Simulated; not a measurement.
# Debye temperature of titanium diboride from its computed elastic constants

## What is wanted

Titanium diboride, TiB₂, is a stiff metallic ceramic. Anyone modelling its low-temperature heat capacity needs its Debye temperature, which sets the size of the lattice term. This memo obtains it from computed single-crystal elastic constants and asks whether the result can stand in for the measured one.

## The model

At low temperature only long sound waves are excited, so elastic constants and density suffice. The crystal is hexagonal, with boron nets between titanium layers, and its sound velocities depend on direction. We replace it by an isotropic solid with the moduli of a random polycrystal. Uniform strain in all grains gives the upper (Voigt) bound on these moduli, uniform stress the lower (Reuss) bound. Hill's choice is their arithmetic mean.

An isotropic solid carries one longitudinal and two transverse waves, with $\rho v_l^2=K+\tfrac43G$ and $\rho v_t^2=G$. Counting their modes per unit volume gives

$$g(\omega)=\frac{\omega^2}{2\pi^2}\left(\frac1{v_l^3}+\frac2{v_t^3}\right)=\frac{3\omega^2}{2\pi^2v_m^3},$$

which defines the mean velocity $v_m$. Debye's further approximation extends this spectrum until it holds three modes per atom. Then $V_a\omega_D^3/(2\pi^2v_m^3)=3$, and

$$\Theta_D=\frac{\hbar\omega_D}{k_B}=\frac{\hbar v_m}{k_B}\left(\frac{6\pi^2}{V_a}\right)^{1/3}.$$

## Input

The elastic constants and the atomic volume come from density-functional theory in the local density approximation (LDA). They describe a static lattice, without zero-point motion.

| quantity | symbol | value | unit | origin |
| --- | --- | --- | --- | --- |
| elastic constant C₁₁, ions relaxed, 0 K | $C_{11}$ | 705.2 | GPa | computed [1] |
| elastic constant C₁₂, ions relaxed, 0 K | $C_{12}$ | 74.79 | GPa | computed [1] |
| elastic constant C₁₃, ions relaxed, 0 K | $C_{13}$ | 119.2 | GPa | computed [1] |
| elastic constant C₃₃, ions relaxed, 0 K | $C_{33}$ | 497.0 | GPa | computed [1] |
| elastic constant C₄₄, ions relaxed, 0 K | $C_{44}$ | 289.1 | GPa | computed [1] |
| mean atomic mass | $\bar M$ | 23.162 | u | tabulated atomic mass (natural abundance) |
| volume an atom | $V_a$ | 8.1748 | Å³ | computed [1] |

[1] Computed: unnamed code, DFT LDA, scalar-relativistic, plane waves, PAW.

Constants: $u$ = 1.6605×10⁻²⁷ kg; $\hbar$ = 1.0546×10⁻³⁴ J s; $k_B$ = 1.3806×10⁻²³ J/K; $h$ = 6.6261×10⁻³⁴ J s.

The elastic run used these settings:

The runs behind the computed values (settings):

| task | program | k mesh | cutoff | occupations | volume an atom (Å³) | gap on the mesh (eV) |
| --- | --- | --- | --- | --- | --- | --- |
| elastic | unnamed code | 30×30×24 | 420 eV | methfessel-paxton 0.25 eV | 8.1750 | none |

## From the crystal to the polycrystal

Hexagonal symmetry fixes the remaining shear constant:

$$C_{66}=\frac{C_{11}-C_{12}}2=\frac{705.2-74.79}2=315.2\ \text{GPa}.$$

Two auxiliary combinations shorten the averages:

$$\begin{aligned}
M&=C_{11}+C_{12}+2C_{33}-4C_{13}\\
&=705.2+74.79+2\times497.0-4\times119.2=1297\ \text{GPa},\\
c^2&=(C_{11}+C_{12})C_{33}-2C_{13}^2\\
&=(705.2+74.79)\times497.0-2\times119.2^2=3.592\times10^{5}\ \text{GPa}^2.
\end{aligned}$$

The bounds on the bulk modulus are

$$\begin{aligned}
K_V&=\frac{2(C_{11}+C_{12})+4C_{13}+C_{33}}9\\
&=\frac{2(705.2+74.79)+4\times119.2+497.0}9=281.5\ \text{GPa},\\
K_R&=\frac{c^2}{M}=\frac{3.592\times10^{5}}{1297}=276.9\ \text{GPa}.
\end{aligned}$$

Those on the shear modulus are

$$\begin{aligned}
G_V&=\frac{M+3C_{11}-3C_{12}+12C_{44}+6C_{66}}{30}\\
&=\frac{1297+3\times705.2-3\times74.79+12\times289.1+6\times315.2}{30}=285.0\ \text{GPa},\\
G_R&=15\left[\frac{18K_V}{c^2}+\frac6{C_{11}-C_{12}}+\frac6{C_{44}}+\frac3{C_{66}}\right]^{-1}\\
&=15\left[\frac{18\times281.5}{3.592\times10^{5}}+\frac6{705.2-74.79}+\frac6{289.1}+\frac3{315.2}\right]^{-1}=278.3\ \text{GPa}.
\end{aligned}$$

Hill's means follow:

$$K=\frac{281.5+276.9}2=279.2\ \text{GPa},\qquad G=\frac{285.0+278.3}2=281.6\ \text{GPa}.$$

## From the moduli to the Debye temperature

With $1\ \text{Å}^3=10^{-30}\ \text{m}^3$, the density is

$$\rho=\frac{\bar M}{V_a}=\frac{23.162\times1.6605\times10^{-27}}{8.1748\times10^{-30}}=4705\ \text{kg/m}^3.$$

With $1\ \text{GPa}=10^9\ \text{Pa}$, the velocities are

$$\begin{aligned}
v_l&=\sqrt{\frac{(279.2+4\times281.6/3)\times10^9}{4705}}=11800\ \text{m/s},\\
v_t&=\sqrt{\frac{281.6\times10^9}{4705}}=7736\ \text{m/s},\\
v_m&=\left[\frac13\left(\frac1{11800^3}+\frac2{7736^3}\right)\right]^{-1/3}=8475\ \text{m/s}.
\end{aligned}$$

The mean lies close to $v_t$ because the slower waves have more modes at a given frequency. Finally,

$$\Theta_D=\frac{1.0546\times10^{-34}\times8475}{1.3806\times10^{-23}}\left(\frac{6\pi^2}{8.1748\times10^{-30}}\right)^{1/3}=1253\ \text{K}.$$

## Comparison and doubt

| quantity | model | reference value | unit | model less reference |
| --- | --- | --- | --- | --- |
| Debye temperature, against measurement (acoustic Debye temperature from measured Cij and density) | 1253 | 1217 (a) | K | +36 (+3.0 %) |

(a) Measured: "Elastic-Stiffness Coefficients of Titanium Diboride" (2009, PubMed Central 4646529); resonance ultrasound spectroscopy; floating-zone single crystal, TiB1.97; acoustic Debye temperature derived from measured Cij and density; equals the calorimetric value only at zero temperature; stated uncertainty 0.49 %.

The reference was itself derived from elastic constants and density, measured by resonance ultrasound on a slightly boron-deficient single crystal. The comparison therefore tests the computed stiffness and density, not Debye's spectrum. The excess of 36 K is well outside the stated uncertainty of the measurement, about 6 K.

The shear modulus controls the result. The transverse waves supply nearly nine tenths of the sum in $v_m$, and more than half of $\rho v_l^2$ is shear as well. An error of 10% in $G$ thus moves $\Theta_D$ by almost 5%, while the same error in $K$ moves it by about 0.3%. To explain the miss by stiffness alone, $G$ would have to be about 6% too high.

The polycrystal average is too small a cause. Going from Hill's mean to either bound changes $G$ by about 1% and $\Theta_D$ by roughly 7 K.

The likely main cause, argued from the usual behaviour of the method, is LDA overbinding, which commonly raises stiffnesses by several percent. Apart from its effect on the moduli, the accompanying error in volume does not add to the excess. At fixed moduli $v_m\propto V_a^{1/2}$, while the cutoff wave number goes as $V_a^{-1/3}$, so $\Theta_D\propto V_a^{1/6}$: a cell a few percent too small lowers the result by less than 1%. Zero-point motion, missing from the static constants, would normally soften the lattice, and so probably accounts for a smaller part of the excess. The reference entry gives no measuring temperature; if the crystal was warm, thermal softening contributes too.

For the low-temperature lattice term the measured 1217 K is the better choice. That term varies as the inverse cube of $\Theta_D$, so the computed value, though only 3.0% higher, makes it about 8% too small. The computed value can stand in for the measured one where such an error in the heat capacity is acceptable, but not where 5% is required.

Both values are elastic ones, and this memo compares neither with a calorimetric Debye temperature. One fitted to heat capacities at higher temperatures also reflects the optical modes and may lie far from both. Agreement within 3.0% here is therefore no test of the heat capacity itself.

## What would do better

Elastic constants recomputed at the measured lattice parameters would show how much of the excess comes from the LDA cell being too small. Adding zero-point motion would remove the static approximation. On the experimental side, ultrasound at liquid-helium temperature would give the low-temperature limit directly, and a heat capacity measured below some 25 K, with the electronic term separated, would test the intended use. For heat capacity near room temperature, the full phonon spectrum is needed rather than a better $\Theta_D$.

## Range of validity

- **Temperature:** The elastic value governs the lattice heat capacity up to roughly $\Theta_D/50$, some 25 K. Above that, the bending of the acoustic branches and then the optical modes, in which the light boron atoms move strongly, take over. Towards zero temperature the electronic term, linear in $T$, outweighs the lattice term.
- **Size:** The sample must be much larger than the thermal phonon wavelength, which is tens of nanometres near 10 K. In thinner films or smaller particles, confined and surface modes take over.
- **Doping and composition:** Small changes are covered if the elastic constants and density are those of the actual material. Many vacancies or heavy alloying require new constants and can add local modes.
- **Coupling:** The formula assumes well-defined harmonic sound waves. Electron–phonon coupling enhances the electronic heat capacity, which must be treated separately; strong anharmonicity calls for temperature-dependent elastic constants.

Wall times in the study that this comes from, which may hold more runs than are used here (LDA, TiB2, 3 atoms, k-mesh 30×30×24, cutoff 420 eV), all on 4 threads of Arm Neoverse V2, shared host:

| run | wall time |
| --- | --- |
| cell relaxation | 38 s |
| elastic constants | 3.7 min |

[Starting structures of one or more of these runs were taken from the Crystallography Open Database.]
